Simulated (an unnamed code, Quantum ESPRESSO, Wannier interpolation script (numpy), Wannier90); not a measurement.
# W: spin Hall conductivity from Wannier functions, part 2 of 2

How well does W turn a charge current into a spin current?

Quantum ESPRESSO and Wannier90; PBE, plane waves, spinors with spin–orbit coupling; Wannier interpolation.

So far. Step 2 (Self-consistent run): The run, held to time reversal, converged; its Fermi energy lies at 22.66 eV on this program's zero.

## 7. Check of the interpolation

Level of this step: PBE plane-wave DFT on spinors with spin-orbit coupling, PseudoDojo norm-conserving fully relativistic potentials; Wannier interpolation (Wannier90).

Before any sum the model is held against the path.

Contents of w.win:

```
(the same file with)
geninterp = true
```

Started as:

```
OMP_NUM_THREADS=1 postw90.x w > geninterp.out
```

Log:

```text
[excerpt: banners, tables of k-points and intermediate centres left out]
                                    SYSTEM
                                    ------
                              Lattice Vectors (Ang)
                    a_1    -1.582345   1.582345   1.582345
                    a_2     1.582345  -1.582345   1.582345
                    a_3     1.582345   1.582345  -1.582345
                   Unit Cell Volume:      15.84760  (Ang^3)
                        Reciprocal-Space Vectors (Ang^-1)
                    b_1     0.000000   1.985403   1.985403
                    b_2     1.985403   0.000000   1.985403
                    b_3     1.985403   1.985403   0.000000
 *----------------------------------------------------------------------------*
 |   Site       Fractional Coordinate          Cartesian Coordinate (Ang)     |
 +----------------------------------------------------------------------------+
 | w    1   0.00000   0.00000   0.00000   |    0.00000   0.00000   0.00000    |
 *----------------------------------------------------------------------------*
 *-------------------------------- POSTW90 -----------------------------------*
 |  Number of Wannier Functions               :                18             |
 |  Number of electrons per state             :                 1             |
 |  Scissor shift applied to conduction bands :             0.000             |
 |  Number of valence bands                   :       not defined             |
 |  Fermi energy (eV)                         :             0.000             |
 |  Output verbosity (1=low, 5=high)          :                 1             |
 |  Timing Level (1=low, 5=high)              :                 1             |
 |  Optimisation (0=memory, 3=speed)          :                 3             |
[... cut ...]
 |  Global interpolation k-points defined     :                 F             |
 *----------------------------------------------------------------------------*
 *----------------------------------------------------------------------------*
 *------------------------Generic Band Interpolation--------------------------*
 |  Compute Properties at given k-points      :                 T             |
 |  Calculate band gradients                  :                 F             |
 |  Write data into a single file             :                 T             |
 *----------------------------------------------------------------------------*
 *---------------------------------- K-MESH ----------------------------------*
 +----------------------------------------------------------------------------+
 |                    Distance to Nearest-Neighbour Shells                    |
 |                    ------------------------------------                    |
 |          Shell             Distance (Ang^-1)          Multiplicity         |
 |          -----             -----------------          ------------         |
 +----------------------------------------------------------------------------+
 | The b-vectors are chosen automatically                                     |
 | The following shells are used:                       1                     |
 +----------------------------------------------------------------------------+
 |                        Shell   # Nearest-Neighbours                        |
 |                        -----   --------------------                        |
 |                          1              12                                 |
 +----------------------------------------------------------------------------+
 | Completeness relation is fully satisfied [Eq. (B1), PRB 56, 12847 (1997)]  |
 +----------------------------------------------------------------------------+
 |                  b_k Vectors (Ang^-1) and Weights (Ang^2)                  |
 |                  ----------------------------------------                  |
 |            No.         b_k(x)      b_k(y)      b_k(z)        w_b           |
 |            ---        --------------------------------     --------        |
 +----------------------------------------------------------------------------+
 |                           b_k Directions (Ang^-1)                          |
 |                           -----------------------                          |
 |            No.           x           y           z                         |
 |            ---        --------------------------------                     |
 +----------------------------------------------------------------------------+
 Reading restart information from file w.chk :
 written on   at 19:22:35 ... done
 *---------------------------------------------------------------------------*
 |                      Generic Band Interpolation routines                  |
 *---------------------------------------------------------------------------*
 |                                All done.                                  |
 *---------------------------------------------------------------------------*
 All done: postw90 exiting
```

On 1 MPI rank of Arm Neoverse N1, shared host.

Wannier model against the run's bands. The electronic bands at the labelled points (eV, zero at the Fermi level; # counts the bands kept):

| point | #3 | #4 | #5 | #6 | #7 | #8 | #9 | #10 |
| --- | --- | --- | --- | --- | --- | --- | --- | --- |
| Γ | -1.52 | -1.52 | -1.52 | -1.52 | -1.01 | -1.01 | 2.23 | 2.23 |
| halfway | -2.97 | -2.97 | -0.91 | -0.91 | -0.39 | -0.39 | 1.32 | 1.32 |
| H | -5.94 | -5.94 | 4.86 | 4.86 | 4.86 | 4.86 | 5.59 | 5.59 |
| halfway | -3.81 | -3.81 | -0.87 | -0.87 | 0.19 | 0.19 | 5.59 | 5.59 |
| N | -3.68 | -3.68 | 0.47 | 0.47 | 2.05 | 2.05 | 3.18 | 3.18 |
| halfway | -2.66 | -2.66 | -2.05 | -2.05 | 1.42 | 1.42 | 1.60 | 1.60 |
| Γ | -1.52 | -1.52 | -1.52 | -1.52 | -1.01 | -1.01 | 2.23 | 2.23 |
| halfway | -3.12 | -3.12 | -3.01 | -3.01 | 2.04 | 2.04 | 2.41 | 2.41 |
| P | -2.93 | -2.93 | -2.93 | -2.93 | 3.29 | 3.29 | 3.29 | 3.29 |
| halfway | -3.51 | -3.51 | -3.48 | -3.48 | 2.52 | 2.52 | 2.94 | 2.94 |
| H | -5.94 | -5.94 | 4.86 | 4.86 | 4.86 | 4.86 | 5.59 | 5.59 |

The same for DFT:

| point | #3 | #4 | #5 | #6 | #7 | #8 | #9 | #10 |
| --- | --- | --- | --- | --- | --- | --- | --- | --- |
| Γ | -1.52 | -1.52 | -1.52 | -1.52 | -1.01 | -1.01 | 2.23 | 2.23 |
| H | -5.94 | -5.94 | 4.86 | 4.86 | 4.86 | 4.86 | 5.59 | 5.59 |
| N | -3.68 | -3.68 | 0.47 | 0.47 | 2.05 | 2.05 | 3.07 | 3.07 |
| Γ | -1.52 | -1.52 | -1.52 | -1.52 | -1.01 | -1.01 | 2.23 | 2.23 |
| P | -2.89 | -2.89 | -2.89 | -2.89 | 3.24 | 3.24 | 3.24 | 3.24 |
| H | -5.94 | -5.94 | 4.86 | 4.86 | 4.86 | 4.86 | 5.59 | 5.59 |

Read from the output:

* miss along the path near the Fermi energy, r.m.s.: 0.0158 eV
* miss along the path near the Fermi energy, largest: 0.0608 eV

## 8. Berry-phase sums

Now the model is summed over the zone. Several meshes show the convergence; the finer ones use the symmetry of the state to skip equivalent points.

A script takes Wannier90's subspace and gauge as they are, with no iterations of its own, and reads the exact spin matrices. Pairs of states closer than 0.02 eV are damped in the spin and orbital sums (the key broadening serves the optics alone). Meshes are rounded to multiples of the Wannier mesh, and the results are averaged over the point group, which imposes its zeros and equalities. The key l_leaves_out drops the listed p shells from the orbital operator. 

Contents of berry.in:

```
seed = w
model = wannier90
reduce_mesh = true
fermi_energy = 22.66284
temperature = 300
threads = 4
electrons = 6
meshes = 42 42 42  96 96 96  138 138 138
outer_window = 12.73 64.8
frozen_window = 12.73 25.66
l_leaves_out = 2  # p shells of the metals
broadening = 0.05
```

Started as:

```
python berry.py berry.in
```

Log:

```text
Wannier interpolation of Berry-phase quantities

 bands 38, functions 18, k-points 216 (6 6 6), neighbours 12
 states in the outer window: 30 to 36; frozen: 4 to 12
 subspace: Omega_I = 16.6948 A^2 [...]; least singular value of the projections 4.18e-02; [...]; share on the trial orbitals 0.9707
 total spread 28.5361 A^2
   n      centre (A)                     spread (A^2)
   1    0.0000    0.0000    0.0000     2.1018
   2    0.0000    0.0000    0.0000     2.1018
   3    0.0000    0.0000    0.0000     2.2661
   4    0.0000    0.0000    0.0000     2.2661
   5    0.0000    0.0000    0.0000     2.2662
   6    0.0000    0.0000    0.0000     2.2662
[...]
sums are averaged over 96 operations of the point group (48 with time reversal)
 Fermi level of the model for 6 electrons at 300 K: 22.5875 eV (-75 meV from the typed one)
 model ready after 8 s

 anomalous Hall conductivity at the Fermi level (S/cm)
   mesh            T = 0: yz          zx          xy    |  T: yz          zx          xy       seconds   points summed
   42   42   42          0.0         0.0         0.0  |         0.0         0.0         0.0      21.6     74088
   96   96   96          0.0         0.0         0.0  |         0.0         0.0         0.0       9.5     31320
  138  138  138          0.0         0.0         0.0  |         0.0         0.0         0.0      21.8     78624
 mesh 42 42 42: spin Hall z:xy x:yz y:zx    -809.3    -809.3    -809.3; orbital    4566.6    4566.6    4566.6; Nernst   0.000   0.000   0.000
 mesh 96 96 96: spin Hall z:xy x:yz y:zx    -810.6    -810.6    -810.6; orbital    4565.2    4565.2    4565.2; Nernst   0.000   0.000   0.000
 mesh 138 138 138: spin Hall z:xy x:yz y:zx    -810.2    -810.2    -810.2; orbital    4565.6    4565.6    4565.6; Nernst   0.000   0.000   0.000
 largest part removed by the averaging on the shifted mesh 42 42 42 (noise of model and mesh): ahc 0, shc 2, ohc 18

 at the Fermi level, T = 300 K: states below 6.000, density of states 0.374 /eV a cell
[...]
plasma energies xx yy zz (eV):    6.874    6.874    6.874
[...]
spin Hall conductivity ((hbar/e) S/cm); rows current, columns field
   x         0.0        0.0        0.0
             0.0        0.0     -810.2
             0.0      810.2        0.0
   y         0.0        0.0      810.2
             0.0        0.0        0.0
          -810.2        0.0        0.0
   z         0.0     -810.2        0.0
           810.2        0.0        0.0
             0.0        0.0        0.0
 orbital (atom-centred) Hall conductivity ((hbar/e) S/cm); rows current, columns field
   x         0.0        0.0        0.0
             0.0        0.0     4565.6
             0.0    -4565.6        0.0
   y         0.0        0.0    -4565.6
             0.0        0.0        0.0
          4565.6        0.0        0.0
   z         0.0     4565.6        0.0
         -4565.6        0.0        0.0
             0.0        0.0        0.0
[...]
done after 61 s
```

Run time: 62 s. Hardware: 4 threads; peak memory 0.33 GiB.

Counting electrons on the dense mesh moves the Fermi energy by -75 meV from the typed one; the mesh and smearing of the self-consistent run and the miss of the model all enter. All sums of the script use the moved value.

The model follows the run's bands within 1.5 eV of the Fermi energy to 16 meV r.m.s. and 61 meV at worst, inside the 50 and 400 meV that were set as limits.

On the meshes from coarse to fine the spin Hall component z:xy at 300 K reads -809, -811 and -810 (hbar/e) S/cm. The last step changes it by under 1 %, so at the Fermi energy the sum has settled for this model.

T = 300 K, mesh [138, 138, 138]. Spin Hall conductivity, z:xy = x:yz = y:zx against shift of the Fermi energy, zero at the neutral filling:

shift of the Fermi energy (eV), spin Hall conductivity, z:xy = x:yz = y:zx ((hbar/e) S/cm) and a bar from the least value:
```
    -1.50       -568 ####################
    -1.40       -724 ##############
    -1.35       -776 ############
    -1.25       -869 #########
    -1.20       -909 #######
    -1.10       -978 #####
    -1.00      -1039 ##
    -0.95      -1066 #
    -0.85      -1099 
    -0.75      -1086 
    -0.70      -1070 #
    -0.60      -1033 ##
    -0.55      -1015 ###
    -0.45       -981 ####
    -0.35       -944 ######
    -0.30       -925 #######
    -0.20       -887 ########
    -0.10       -849 #########
    -0.05       -829 ##########
     0.00       -810 ###########
     0.05       -793 ###########
     0.10       -776 ############
     0.20       -736 ##############
     0.30       -680 ################
     0.35       -649 #################
     0.45       -590 ###################
     0.55       -541 #####################
     0.60       -518 ######################
     0.70       -478 #######################
     0.75       -460 ########################
     0.85       -429 #########################
     0.95       -401 ##########################
     1.00       -390 ##########################
     1.10       -368 ###########################
     1.20       -349 ############################
     1.25       -341 ############################
     1.35       -324 #############################
     1.40       -316 #############################
     1.50       -296 ##############################
```

Lorentzian half width 0.05 eV; sound only where both levels lie in the frozen window. The interband conductivity, Re xx = Re yy = Re zz by photon energy:

| photon energy (eV) | interband conductivity, Re xx = Re yy = Re zz (S/cm) |
| --- | --- |
| 0.000 | 297 |
| 0.200 | 380 |
| 0.400 | 1420 |
| 0.600 | 1457 |
| 0.800 | 2930 |
| 1.000 | 4058 |
| 1.200 | 3975 |
| 1.400 | 4116 |
| 1.600 | 5196 |
| 1.800 | 6400 |
| 2.000 | 7170 |
| 2.200 | 7609 |
| 2.400 | 7911 |
| 2.600 | 7863 |
| 2.800 | 8217 |
| 3.000 | 8771 |
| 3.200 | 9503 |
| 3.400 | 9820 |
| 3.600 | 9868 |
| 3.800 | 9879 |
| 4.000 | 9836 |
| 4.200 | 10215 |
| 4.400 | 10882 |
| 4.600 | 11530 |
| 4.800 | 12827 |
| 5.000 | 15530 |
| 5.200 | 19010 |
| 5.400 | 20684 |
| 5.600 | 16848 |
| 5.800 | 13514 |
| 6.000 | 10989 |

## 9. Spin Hall conductivity by postw90

postw90 gives one component by its own formula, as a check of size and sign.

Contents of w.win:

```
(the same file with)
berry = true
berry_task = shc
shc_method = qiao
berry_kmesh = 42 42 42
shc_alpha = 1
shc_beta = 2
shc_gamma = 3
kubo_adpt_smr = false
kubo_smr_fixed_en_width = 0.1
fermi_energy_min = 21.6628
fermi_energy_max = 23.6628
fermi_energy_step = 0.1
```

Started as:

```
OMP_NUM_THREADS=1 mpirun -n 4 postw90.x w > shc.out
```

Log:

```text
[excerpt: banners, tables of k-points and intermediate centres left out]
                                    SYSTEM
                                    ------
                              Lattice Vectors (Ang)
                    a_1    -1.582345   1.582345   1.582345
                    a_2     1.582345  -1.582345   1.582345
                    a_3     1.582345   1.582345  -1.582345
                   Unit Cell Volume:      15.84760  (Ang^3)
                        Reciprocal-Space Vectors (Ang^-1)
                    b_1     0.000000   1.985403   1.985403
                    b_2     1.985403   0.000000   1.985403
                    b_3     1.985403   1.985403   0.000000
 *----------------------------------------------------------------------------*
 |   Site       Fractional Coordinate          Cartesian Coordinate (Ang)     |
 +----------------------------------------------------------------------------+
 | w    1   0.00000   0.00000   0.00000   |    0.00000   0.00000   0.00000    |
 *----------------------------------------------------------------------------*
 *-------------------------------- POSTW90 -----------------------------------*
 |  Number of Wannier Functions               :                18             |
 |  Number of electrons per state             :                 1             |
 |  Scissor shift applied to conduction bands :             0.000             |
 |  Number of valence bands                   :       not defined             |
 |  Fermi energy     :      21 steps from   21.663 to   23.663 eV             |
 |  Output verbosity (1=low, 5=high)          :                 1             |
 |  Timing Level (1=low, 5=high)              :                 1             |
 |  Optimisation (0=memory, 3=speed)          :                 3             |
[... cut ...]
 +----------------------------------------------------------------------------+
 | Completeness relation is fully satisfied [Eq. (B1), PRB 56, 12847 (1997)]  |
 +----------------------------------------------------------------------------+
 |                  b_k Vectors (Ang^-1) and Weights (Ang^2)                  |
 |                  ----------------------------------------                  |
 |            No.         b_k(x)      b_k(y)      b_k(z)        w_b           |
 |            ---        --------------------------------     --------        |
 +----------------------------------------------------------------------------+
 |                           b_k Directions (Ang^-1)                          |
 |                           -----------------------                          |
 |            No.           x           y           z                         |
 |            ---        --------------------------------                     |
 +----------------------------------------------------------------------------+
 Reading restart information from file w.chk :
 written on   at 19:22:35 ... done
 Reading overlaps from w.mmn in get_AA_R
 Reading spin matrices from w.spn in get_SS_R : Created
 Reading spin matrices from w.spn in get_SHC_R : Created
 Reading overlaps from w.mmn in get_SHC_R
 Properties calculated in module  b e r r y
   * Spin Hall Conductivity
     Qiao's SHC (Phys.Rev.B 98.214402)
     Fermi energy scan
 Calculation started
 Interpolation grid: 42 42 42
 Using fixed smearing
       fixed smearing width    0.100 eV
 Output data files related to Spin Hall conductivity:
   * w-shc-fermiscan.dat
 All done: postw90 exiting
```

Hardware: 4 MPI ranks.

T = 0 K, mesh [42, 42, 42]. The spin Hall conductivity, z:xy by shift of the Fermi energy, zero at the Fermi energy typed for the model:

| shift of the Fermi energy (eV) | spin Hall conductivity, z:xy ((hbar/e) S/cm) |
| --- | --- |
| -1.000 | -1057 |
| -0.900 | -1088 |
| -0.800 | -1040 |
| -0.700 | -1002 |
| -0.600 | -967 |
| -0.500 | -912 |
| -0.400 | -920 |
| -0.300 | -876 |
| -0.200 | -803 |
| -0.100 | -802 |
| 0.000 | -737 |
| 0.100 | -728 |
| 0.200 | -674 |
| 0.300 | -595 |
| 0.400 | -522 |
| 0.500 | -511 |
| 0.600 | -482 |
| 0.700 | -414 |
| 0.800 | -372 |
| 0.900 | -356 |
| 1.000 | -358 |

The scan is centred on the Fermi energy typed for the model. At zero temperature and on this coarse mesh it is a rough check: at zero shift it gives -737, and the dense sum at 300 K gave -810 for this component, at a Fermi energy moved by -75 meV. The two also damp close pairs of states differently (0.1 and 0.02 eV), which matters where spin–orbit splittings are that small.

## 10. Size in conductance quanta

The volume an atom is 15.85 Å³, and its cube root, d = 2.51 Å, serves as a length scale. One conductance quantum over that length gives (e²/h)/d = 3.874×10⁻⁵ S / 2.51×10⁻⁸ cm = 1543 S/cm. The computed -810 (ħ/e) × S/cm is -0.52 of that. For a sample with a resistivity of 50 μΩ cm (σ = 2×10⁴ S/cm, a value assumed for the example) the spin Hall angle, θ = (2e/ħ) σ_s/σ, would be 2 × -810/20000 = -8.1 %; authors who leave out the factor 2 quote half of that.

## 11. Summary of results

| Quantity | Value |
| --- | --- |
| spin Hall conductivity z:xy (spin:current,field) at 300 K | -810 (hbar/e) S/cm |
| orbital Hall conductivity z:xy at 300 K, atom-centred L of d and f shells and p of p-block atoms | 4566 (hbar/e) S/cm |
| Wannier functions | 18, miss along the path 16 meV r.m.s. near the Fermi energy |

In words: The spin Hall conductivity z:xy is -810 (hbar/e) S/cm, a sizeable value. Within ±1.0 eV this spin Hall component is largest in size, about -1099, with the Fermi energy shifted by -0.85 eV; away from zero shift the mesh wasn't checked. Along the transition series the intrinsic spin Hall conductivity tends to be negative up to about seven s and d electrons an atom and positive beyond, following the sign of L·S. This crystal has 6, and its sign follows the trend. Only the intrinsic part is computed; wherever there are carriers, scattering adds side-jump and skew parts of either sign.

[Logs and program files are shortened in this print: banners, set-up blocks, solver, clock and traceback lines can be left out without a mark of their own.]

[Logs are printed without paths, hosts, clocks, repeated set-up lines and the standing remarks that a program may print on its own settings, such as how far it seeks lower states.]

[Hosts, paths, dates, database ids (printed as entryN), source tags and the programs' standing remarks are cut or masked in the printed files.]

[Where a cell is said to come from a database of computed structures, the database is the Materials Project.]

[Lattice constants of own cells that a recipe calls measured were typed without a cited source.]

[This study's Quantum ESPRESSO runs used version 7.5.]
